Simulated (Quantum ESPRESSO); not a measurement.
**K2Te: deformation potentials from strained cells**

Aim: how do the band edges of K2Te move and split under small strains? The cell was relaxed beforehand at this level; its volume lies 9.9 % under that of the starting entry.

Calculated with Quantum ESPRESSO 7.5; DFT LDA, scalar-relativistic, plane waves, GBRV ultrasoft pseudopotentials.

Most raw output is cut from this account.

The database entry behind the starting cell differs from later determinations by our own check (0.1 to 0.3 % short, probably kX units), so it need not match the best structure at ambient conditions.

## 1. Set-up

It takes space group Fm-3m (No. 225, cubic). Conventional cell: a = 7.873 Å, b = 7.873 Å, c = 7.873 Å, α = 90.00°, β = 90.00°, γ = 90.00°. K has 4 Te at 3.41 Å nearest. Nearest to Te lie 8 K at 3.41 Å. Farther neighbours and most contacts between anions are not listed.

## 2. Ground state

The self-consistent density of the unstrained cell, on which its band runs build.

scf.in

```
&control
   calculation = 'scf'
   prefix = 'x'
   outdir = './tmp'
   pseudo_dir = './pseudo'
   tprnfor = .true.
   tstress = .true.
/
&system
   ibrav = 0
   nat = 3
   ntyp = 2
   ecutwfc = 40.0
   ecutrho = 240.0
   occupations = 'fixed'
   nbnd = 14
/
&electrons
   conv_thr = 1.0d-12
   mixing_beta = 0.7
   electron_maxstep = 100
/
ATOMIC_SPECIES
 K      39.0983  K.upf
 Te    127.6000  Te.upf
CELL_PARAMETERS angstrom
     0.000000000    3.936722228    3.936722228
     3.936722228    0.000000000    3.936722228
     3.936722228    3.936722228    0.000000000
ATOMIC_POSITIONS crystal
 K      0.250000000   0.250000000   0.250000000
 K      0.750000000   0.750000000   0.750000000
 Te     0.000000000   0.000000000   0.000000000
K_POINTS automatic
 6 6 6 0 0 0
```

On the command line:

```console
$ OMP_NUM_THREADS=1 mpirun -n 4 pw.x -nk 4 -in scf.in > scf.out
```

It took 14 s on 4 MPI ranks of Arm Neoverse V2, shared host; peak memory 0.13 GiB; 56 s of CPU time.

This step gave:

* free energy: -1914.2360 eV
* energy per atom: -638.0787 eV
* volume per atom: 40.67 Å³
* pressure: -0.331 GPa
* gap on the ground-state mesh: 2.187 eV

At this level the gap is 2.19 eV on the k-mesh of the self-consistent run, which can miss the band edges.

## 3. Effective masses

The curvature is taken from levels at small steps around each extremum, in 13 directions and at two step lengths.

bands.in

```
&control
  verbosity = 'high'
   calculation = 'bands'
   prefix = 'x'
   outdir = './tmp'
   pseudo_dir = './pseudo'
/
&system
  nbnd = 21
   ibrav = 0
   nat = 3
   ntyp = 2
   ecutwfc = 40.0
   ecutrho = 240.0
   occupations = 'fixed'
/
&electrons
  diago_full_acc = .true.
  diago_thr_init = 1.0d-9
   conv_thr = 1.0d-12
   mixing_beta = 0.7
   electron_maxstep = 100
/
ATOMIC_SPECIES
 K      39.0983  K.upf
 Te    127.6000  Te.upf
CELL_PARAMETERS angstrom
     0.000000000    3.936722228    3.936722228
     3.936722228    0.000000000    3.936722228
     3.936722228    3.936722228    0.000000000
ATOMIC_POSITIONS crystal
 K      0.250000000   0.250000000   0.250000000
 K      0.750000000   0.750000000   0.750000000
 Te     0.000000000   0.000000000   0.000000000
K_POINTS crystal
 159
   0.000000000  0.000000000  0.000000000 1
   0.000000000  0.005012390  0.005012390 1
   0.005012390  0.000000000  0.005012390 1
   0.005012390  0.005012390  0.000000000 1
   0.003544295  0.003544295  0.007088591 1
  -0.003544295  0.003544295  0.000000000 1
   0.003544295  0.007088591  0.003544295 1
  -0.003544295  0.000000000  0.003544295 1
      [... 151 more points cut here ...]
```

On the command line:

```console
$ OMP_NUM_THREADS=1 mpirun -n 4 pw.x -nk 4 -in bands.in > bands.out
```

Wall time 74 s (4 MPI ranks); peak memory 0.09 GiB.

This step gave:

| Item | Value |
| --- | --- |
| gap | 2.186 eV |
| least direct gap at the extrema | 2.303 eV |

Principal masses from central differences at 0.008 and 0.03 1/Å; none where several bands meet, where no mass tensor could be fitted or where the gap at the point is too small for a parabola; 0.04 and 0.08 1/Å away from Γ, extrapolated to zero step, since the plane-wave count jumps with k. Band extrema:

```tsv
band	point	k1	k2	k3	valleys in the zone	degeneracy	E - E_VBM (eV)	direct gap there (eV)	m1 (m_e)	m2 (m_e)	m3 (m_e)	DOS mass of one valley (m_e)	conductivity mass (m_e)	non-parabolicity (1/eV)
conduction	Γ	0	0	0	1	1	2.186	2.303	0.279	0.279	0.279	0.279	0.279	-
conduction	X	0	-0.5	-0.5	3	1	2.959	2.963	0.642	0.936	0.936	0.826	0.812	-
valence	Γ-K 0.97	0	0.365	-0.365	12	1	0	3.307	2.78	15.5	22.5	9.9	6.4	-
```

The refined gap is 2.186 eV, within a few meV of the value on the ground-state mesh. Spin–orbit coupling is left out, and with these heavy atoms it can move the edges and change the masses.

## 4. Ground state of the strained cell: uniform, +1 %

Uniform scaling of the cell gives the volume potentials and the stiffness against it.

The cell differs from the one that the last finished run ended in (a 5.567 → 5.623 Å, b 5.567 → 5.623 Å, c 5.567 → 5.623 Å).

scf.in: that of step 2 with these lines changed.

```diff
@@ -18,3 +18,3 @@
 &electrons
-   conv_thr = 1.0d-12
+   conv_thr = 1.0d-10
    mixing_beta = 0.7
@@ -26,5 +26,5 @@
 CELL_PARAMETERS angstrom
-     0.000000000    3.936722228    3.936722228
-     3.936722228    0.000000000    3.936722228
-     3.936722228    3.936722228    0.000000000
+     0.000000000    3.976089450    3.976089450
+     3.976089450    0.000000000    3.976089450
+     3.976089450    3.976089450    0.000000000
 ATOMIC_POSITIONS crystal
@@ -34,2 +34,2 @@
 K_POINTS automatic
- 6 6 6 0 0 0
+ 4 4 4 0 0 0
```

On the command line:

```console
$ OMP_NUM_THREADS=1 mpirun -n 4 pw.x -nk 4 -in scf.in > scf.out
```

The job ended after 6.7 s (4 MPI ranks; peak memory 0.22 GiB).

The run ends at a pressure of -0.82 GPa.

## 5. Strained cell: uniform, +1 %

The levels at the band extrema in this cell.

bands.in

```
&control
  verbosity = 'high'
   calculation = 'bands'
   prefix = 'x'
   outdir = './tmp'
   pseudo_dir = './pseudo'
/
&system
  nbnd = 18
   ibrav = 0
   nat = 3
   ntyp = 2
   ecutwfc = 40.0
   ecutrho = 240.0
   occupations = 'fixed'
/
&electrons
  diago_full_acc = .true.
  diago_thr_init = 1.0d-9
   conv_thr = 1.0d-10
   mixing_beta = 0.7
   electron_maxstep = 100
/
ATOMIC_SPECIES
 K      39.0983  K.upf
 Te    127.6000  Te.upf
CELL_PARAMETERS angstrom
     0.000000000    3.976089450    3.976089450
     3.976089450    0.000000000    3.976089450
     3.976089450    3.976089450    0.000000000
ATOMIC_POSITIONS crystal
 K      0.250000000   0.250000000   0.250000000
 K      0.750000000   0.750000000   0.750000000
 Te     0.000000000   0.000000000   0.000000000
K_POINTS crystal
 7
   0.000000000  0.000000000  0.000000000 1
   0.000000000 -0.365011137  0.365011137 1
  -0.365011137  0.000000000  0.365011137 1
  -0.365011137  0.365011137  0.000000000 1
  -0.365011137  0.269977726 -0.365011137 1
  -0.365011137 -0.365011137  0.269977726 1
   0.269977726 -0.365011137 -0.365011137 1
```

On the command line:

```console
$ OMP_NUM_THREADS=1 mpirun -n 4 pw.x -nk 4 -in bands.in > bands.out
```

The job ended after 3.6 s (4 MPI ranks; peak memory 0.22 GiB; 14 s of CPU time).

From the highest filled level of the list; bands 1 to 12 are filled. Levels at the listed points:

```tsv
k1	k2	k3	band 10 (eV)	band 11 (eV)	band 12 (eV)	band 13 (eV)	band 14 (eV)	band 15 (eV)
0	0	0	-0.0962	-0.0962	-0.0962	2.122	4.847	4.847
0	-0.365	0.365	-0.6507	-0.3368	0	3.313	4.604	5.721
-0.365	0	0.365	-0.6507	-0.3368	0	3.313	4.604	5.721
-0.365	0.365	0	-0.6507	-0.3368	0	3.313	4.604	5.721
-0.365	0.27	-0.365	-0.6507	-0.3368	0	3.313	4.604	5.721
-0.365	-0.365	0.27	-0.6507	-0.3368	0	3.313	4.604	5.721
0.27	-0.365	-0.365	-0.6507	-0.3368	0	3.313	4.604	5.721
```

## 6. Ground state of the strained cell: uniform, -1 %

The same strain reversed: the difference of the two runs gives the linear term.

The cell differs from the one that the last finished run ended in (a 5.623 → 5.512 Å, b 5.623 → 5.512 Å, c 5.623 → 5.512 Å).

scf.in: that of step 4 with these lines changed.

```diff
@@ -26,5 +26,5 @@
 CELL_PARAMETERS angstrom
-     0.000000000    3.976089450    3.976089450
-     3.976089450    0.000000000    3.976089450
-     3.976089450    3.976089450    0.000000000
+     0.000000000    3.897355006    3.897355006
+     3.897355006    0.000000000    3.897355006
+     3.897355006    3.897355006    0.000000000
 ATOMIC_POSITIONS crystal
```

On the command line:

```console
$ OMP_NUM_THREADS=1 mpirun -n 4 pw.x -nk 4 -in scf.in > scf.out
```

Run time: 8.7 s. Hardware: 4 MPI ranks; peak memory 0.22 GiB; 35 s of CPU time.

The run ends at a pressure of 0.24 GPa.

## 7. Strained cell: uniform, -1 %

bands.in: that of step 5 with these lines changed.

```diff
@@ -27,5 +27,5 @@
 CELL_PARAMETERS angstrom
-     0.000000000    3.976089450    3.976089450
-     3.976089450    0.000000000    3.976089450
-     3.976089450    3.976089450    0.000000000
+     0.000000000    3.897355006    3.897355006
+     3.897355006    0.000000000    3.897355006
+     3.897355006    3.897355006    0.000000000
 ATOMIC_POSITIONS crystal
```

On the command line:

```console
$ OMP_NUM_THREADS=1 mpirun -n 4 pw.x -nk 4 -in bands.in > bands.out
```

Elapsed: 3.6 s, on 4 MPI ranks; peak memory 0.22 GiB.

From the highest filled level of the list; bands 1 to 12 are filled. Levels at the listed points:

```tsv
k1	k2	k3	band 10 (eV)	band 11 (eV)	band 12 (eV)	band 13 (eV)	band 14 (eV)	band 15 (eV)
0	0	0	-0.1417	-0.1417	-0.1417	2.25	4.835	4.835
0	-0.365	0.365	-0.7008	-0.3524	0	3.296	4.717	5.801
-0.365	0	0.365	-0.7008	-0.3524	0	3.296	4.717	5.801
-0.365	0.365	0	-0.7008	-0.3524	0	3.296	4.717	5.801
-0.365	0.27	-0.365	-0.7008	-0.3524	0	3.296	4.717	5.801
-0.365	-0.365	0.27	-0.7008	-0.3524	0	3.296	4.717	5.801
0.27	-0.365	-0.365	-0.7008	-0.3524	0	3.296	4.717	5.801
```

## 8. Ground state of the strained cell: along z, +1 %

A stretch along z lowers the symmetry: it can split degenerate edges and shift valleys on the z axis against those on x and y.

The cell differs from the one that the last finished run ended in (a 5.512 → 5.595 Å, b 5.512 → 5.595 Å, c 5.512 → 5.567 Å, γ 60.0 → 59.7°).

scf.in: that of step 6 with these lines changed.

```diff
@@ -26,5 +26,5 @@
 CELL_PARAMETERS angstrom
-     0.000000000    3.897355006    3.897355006
-     3.897355006    0.000000000    3.897355006
-     3.897355006    3.897355006    0.000000000
+     0.000000000    3.936722228    3.976089450
+     3.936722228    0.000000000    3.976089450
+     3.936722228    3.936722228    0.000000000
 ATOMIC_POSITIONS crystal
```

On the command line:

```console
$ OMP_NUM_THREADS=1 mpirun -n 4 pw.x -nk 4 -in scf.in > scf.out
```

It took 10 s on 4 MPI ranks; peak memory 0.22 GiB.

The run ends at a pressure of -0.50 GPa.

## 9. Strained cell: along z, +1 %

bands.in: that of step 7 with these lines changed.

```diff
@@ -27,5 +27,5 @@
 CELL_PARAMETERS angstrom
-     0.000000000    3.897355006    3.897355006
-     3.897355006    0.000000000    3.897355006
-     3.897355006    3.897355006    0.000000000
+     0.000000000    3.936722228    3.976089450
+     3.936722228    0.000000000    3.976089450
+     3.936722228    3.936722228    0.000000000
 ATOMIC_POSITIONS crystal
```

On the command line:

```console
$ OMP_NUM_THREADS=1 mpirun -n 4 pw.x -nk 4 -in bands.in > bands.out
```

Elapsed: 3.6 s, on 4 MPI ranks; peak memory 0.22 GiB.

From the highest filled level of the list; bands 1 to 12 are filled. Levels at the listed points:

```tsv
k1	k2	k3	band 10 (eV)	band 11 (eV)	band 12 (eV)	band 13 (eV)	band 14 (eV)	band 15 (eV)
0	0	0	-0.1298	-0.1176	-0.1176	2.152	4.811	4.854
0	-0.365	0.365	-0.6733	-0.3558	-0.0173	3.297	4.618	5.725
-0.365	0	0.365	-0.6733	-0.3558	-0.0173	3.297	4.618	5.725
-0.365	0.365	0	-0.6886	-0.3494	0	3.298	4.655	5.763
-0.365	0.27	-0.365	-0.6733	-0.3558	-0.0173	3.297	4.618	5.725
-0.365	-0.365	0.27	-0.6886	-0.3494	0	3.298	4.655	5.763
0.27	-0.365	-0.365	-0.6733	-0.3558	-0.0173	3.297	4.618	5.725
```

## 10. Ground state of the strained cell: along z, -1 %

The opposite sign, so that central differences cancel the even orders.

The cell differs from the one that the last finished run ended in (a 5.595 → 5.540 Å, b 5.595 → 5.540 Å, α 60.2 → 59.8°, β 60.2 → 59.8°, γ 59.7 → 60.3°).

scf.in: that of step 8 with these lines changed.

```diff
@@ -26,4 +26,4 @@
 CELL_PARAMETERS angstrom
-     0.000000000    3.936722228    3.976089450
-     3.936722228    0.000000000    3.976089450
+     0.000000000    3.936722228    3.897355006
+     3.936722228    0.000000000    3.897355006
      3.936722228    3.936722228    0.000000000
```

On the command line:

```console
$ OMP_NUM_THREADS=1 mpirun -n 4 pw.x -nk 4 -in scf.in > scf.out
```

Run time: 11 s. Hardware: 4 MPI ranks; peak memory 0.22 GiB; 43 s of CPU time.

The run ends at a pressure of -0.15 GPa.

## 11. Strained cell: along z, -1 %

bands.in: that of step 9 with these lines changed.

```diff
@@ -27,4 +27,4 @@
 CELL_PARAMETERS angstrom
-     0.000000000    3.936722228    3.976089450
-     3.936722228    0.000000000    3.976089450
+     0.000000000    3.936722228    3.897355006
+     3.936722228    0.000000000    3.897355006
      3.936722228    3.936722228    0.000000000
```

On the command line:

```console
$ OMP_NUM_THREADS=1 mpirun -n 4 pw.x -nk 4 -in bands.in > bands.out
```

Elapsed: 3.6 s, on 4 MPI ranks; peak memory 0.22 GiB; 14 s of CPU time.

From the highest filled level of the list; bands 1 to 12 are filled. Levels at the listed points:

```tsv
k1	k2	k3	band 10 (eV)	band 11 (eV)	band 12 (eV)	band 13 (eV)	band 14 (eV)	band 15 (eV)
0	0	0	-0.1351	-0.1351	-0.1231	2.2	4.813	4.856
0	-0.365	0.365	-0.6945	-0.351	0	3.298	4.686	5.782
-0.365	0	0.365	-0.6945	-0.351	0	3.298	4.686	5.782
-0.365	0.365	0	-0.6791	-0.3573	-0.0174	3.297	4.65	5.744
-0.365	0.27	-0.365	-0.6945	-0.351	0	3.298	4.686	5.782
-0.365	-0.365	0.27	-0.6791	-0.3573	-0.0174	3.297	4.65	5.744
0.27	-0.365	-0.365	-0.6945	-0.351	0	3.298	4.686	5.782
```

## 12. Ground state of the strained cell: shear along [111], +1 %

A shear along [111] gives the trigonal potential and C44. The ions follow it, since the sublattices can shift against each other.

The cell differs from the one that the last finished run ended in (a 5.540 → 5.624 Å, b 5.540 → 5.624 Å, c 5.567 → 5.624 Å, α 59.8 → 58.7°, β 59.8 → 58.7°, γ 60.3 → 58.7°).

relax.in

```
&control
   calculation = 'relax'
   prefix = 'x'
   outdir = './tmp'
   pseudo_dir = './pseudo'
   tprnfor = .true.
   tstress = .true.
   forc_conv_thr = 1.5d-04
   etot_conv_thr = 1.0d-06
   nstep = 40
/
&system
   ibrav = 0
   nat = 3
   ntyp = 2
   ecutwfc = 40.0
   ecutrho = 240.0
   occupations = 'fixed'
   nbnd = 14
/
&electrons
   conv_thr = 1.0d-10
   mixing_beta = 0.7
   electron_maxstep = 100
/
&ions
/
ATOMIC_SPECIES
 K      39.0983  K.upf
 Te    127.6000  Te.upf
CELL_PARAMETERS angstrom
     0.078734445    3.976089450    3.976089450
     3.976089450    0.078734445    3.976089450
     3.976089450    3.976089450    0.078734445
ATOMIC_POSITIONS crystal
 K      0.250000000   0.250000000   0.250000000
 K      0.750000000   0.750000000   0.750000000
 Te     0.000000000   0.000000000   0.000000000
K_POINTS automatic
 4 4 4 0 0 0
```

On the command line:

```console
$ OMP_NUM_THREADS=1 mpirun -n 4 pw.x -nk 4 -in relax.in > relax.out
```

The job ended after 45 s (4 MPI ranks; peak memory 0.22 GiB; 3 min of CPU time).

The relaxation ends 0.7 meV an atom lower, with a largest force of 2.5e-5 eV/Å.

## 13. Strained cell: shear along [111], +1 %

bands.in: that of step 11 with these lines changed.

```diff
@@ -27,8 +27,8 @@
 CELL_PARAMETERS angstrom
-     0.000000000    3.936722228    3.897355006
-     3.936722228    0.000000000    3.897355006
-     3.936722228    3.936722228    0.000000000
+     0.078734445    3.976089450    3.976089450
+     3.976089450    0.078734445    3.976089450
+     3.976089450    3.976089450    0.078734445
 ATOMIC_POSITIONS crystal
- K      0.250000000   0.250000000   0.250000000
- K      0.750000000   0.750000000   0.750000000
+ K      0.247700249   0.247700249   0.247700249
+ K      0.752299751   0.752299751   0.752299751
  Te     0.000000000   0.000000000   0.000000000
```

On the command line:

```console
$ OMP_NUM_THREADS=1 mpirun -n 4 pw.x -nk 4 -in bands.in > bands.out
```

Wall time 3.7 s (4 MPI ranks); peak memory 0.22 GiB; 14 s of CPU time.

(Continued in part 2 of 2.)

[Launcher and loader lines and one remark on files are left out of these logs.]

[Logs are printed without paths, hosts, clocks, repeated set-up lines and the standing remarks that a program may print on its own settings, such as how far it seeks lower states.]

[Hosts, paths, dates, database ids (printed as entryN), source tags and the programs' standing remarks are cut or masked in the printed files.]
